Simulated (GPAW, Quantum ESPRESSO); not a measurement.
Consider LiMnO2 (C2/m).

```
Mn O Li
1.0
     5.44074    0.00000    0.00000
     0.35268    1.40494    4.80626
     0.35268   -1.40494    4.80626
Mn O Li
2 4 2
Direct
  0.00000 0.00000 0.00000
  0.50000 0.50000 0.50000
  0.89051 0.38312 0.38312
  0.39051 0.88312 0.88312
  0.60949 0.11688 0.11688
  0.10949 0.61688 0.61688
  0.25000 0.25000 0.25000
  0.75000 0.75000 0.75000
```

Absorber: atom 3, with 2 Mn at 1.92 Å, 2 Li at 2.09 Å, 1 Li at 2.26 Å and 1 Mn at 2.33 Å (distorted octahedral, site symmetry m). Method: GPAW, LDA + U (Mn 4 eV), full core hole (charged cell), 32-atom cell with 6.4 Å between holes, 3×3×3 k points, dipole transitions, Gaussian full width 0.9 eV up to 4 eV, rising linearly to 3.5 eV at 25 eV.

Where do the maxima of the O K edge fall?

Main maxima up to 24 eV above the zero (height): 0.2 eV (0.94), 2.8 eV (1.24) and 10.0 eV (2.23). A K edge sees empty p states; the first features are O p mixed into the empty d states of the Mn neighbours, and the broad ones above probably into the cations' higher empty bands. The total-energy difference plus the lowest empty eigenvalue puts the zero at 525.19 eV. The functional and the charged cell's background leave an error in such absolute values: in the free atom LDA prices this hole 4.1 eV below PBE (computed apart), and PBE is itself good to a few eV.

The O K spectrum (energy from the lowest empty level; intensity scaled to a mean of 1 over the first 20 eV; polarised curves are means over the symmetry-equivalent atoms):

```tsv
E (eV)	isotropic	ε ∥ x	ε ∥ y	ε ∥ z
-2.00	0.00	0.00	0.00	0.00
-1.25	0.00	0.00	0.00	0.00
-0.50	0.22	0.11	0.23	0.32
0.25	0.93	0.33	1.50	0.95
1.00	0.42	0.34	0.50	0.41
1.75	0.96	1.25	0.72	0.91
2.50	1.20	1.57	1.01	1.02
3.25	0.93	0.78	1.26	0.77
4.00	0.18	0.15	0.24	0.15
4.75	0.13	0.21	0.08	0.09
5.50	0.65	0.87	0.49	0.59
6.25	1.59	1.91	1.34	1.54
7.00	2.02	2.36	1.71	1.98
7.75	2.03	2.36	1.76	1.96
8.50	2.02	2.24	1.86	1.96
9.25	2.10	1.77	2.42	2.09
10.00	2.23	1.50	2.96	2.24
10.75	1.95	1.37	2.60	1.90
11.50	1.39	1.11	1.73	1.32
12.25	0.95	0.79	1.08	0.97
13.00	0.72	0.56	0.74	0.87
13.75	0.62	0.45	0.53	0.89
14.50	0.58	0.43	0.44	0.87
15.25	0.53	0.43	0.46	0.70
16.00	0.48	0.42	0.50	0.51
16.75	0.46	0.40	0.57	0.42
17.50	0.48	0.36	0.66	0.41
18.25	0.48	0.33	0.69	0.42
19.00	0.44	0.31	0.62	0.40
19.75	0.39	0.31	0.50	0.38
20.50	0.38	0.34	0.42	0.36
21.25	0.40	0.42	0.41	0.38
22.00	0.47	0.54	0.44	0.43
22.75	0.55	0.67	0.48	0.51
23.50	0.63	0.79	0.50	0.58
24.25	0.67	0.88	0.50	0.64
25.00	0.71	0.96	0.49	0.68
25.75	0.78	1.08	0.48	0.76
26.50	0.90	1.25	0.53	0.91
27.25	1.06	1.43	0.64	1.12
28.00	1.23	1.54	0.82	1.32
28.75	1.34	1.53	1.06	1.41
29.50	1.36	1.42	1.30	1.36
30.25	1.30	1.26	1.46	1.19
31.00	1.20	1.10	1.50	1.00
31.75	1.07	0.97	1.40	0.84
```

The hole lies in one spin channel, while the script sums the empty states of both and takes the lower zero; where the two channels are split, this blurs and shifts the curve. The spins start antiferromagnetically in a simple order, which needn't be the measured one; gap and edge can depend on it. The holes are only 6.4 Å apart, so the shape is probably not converged with cell size; no larger cell was run here. The mesh is coarse (0.39 Å⁻¹ between points), so small maxima may be mesh ripples. The structure is a computed Materials Project entry and may be a hypothetical form.

What the underlying runs cost (GPAW, LDA+U, spin-polarised, LiMnO2, cutoff 500 eV), all on 4 MPI ranks of Arm Neoverse V1, shared host:

| run | atoms | k-mesh | spectrum's k-mesh | empty bands | core hole | wall time |
| --- | --- | --- | --- | --- | --- | --- |
| SCF | 8 | 5×9×9 | – | – | – | 2.6 min |
| core-level spectrum | 32 | 3×2×2 | 3×3×3 | 217 | FCH | 16 min |

[Banner, clock and machine lines of the logs are left out without a mark of their own.]

[Logs are printed without paths, hosts, clocks, repeated set-up lines and the standing remarks that a program may print on its own settings, such as how far it seeks lower states.]

[Hosts, paths, dates, database ids (printed as entryN), source tags and the programs' standing remarks are cut or masked in the printed files.]

[Lists of maxima count a maximum above −3 eV only where it reaches 4 % of the highest in the window and stands out from its surroundings by 2 % of it (1.5 % where it reaches 55 %); shoulders and weaker maxima are passed over, and of the rest the first, up to two pre-edge ones and the few strongest are named.]

[This study's Quantum ESPRESSO runs used version 7.5.]
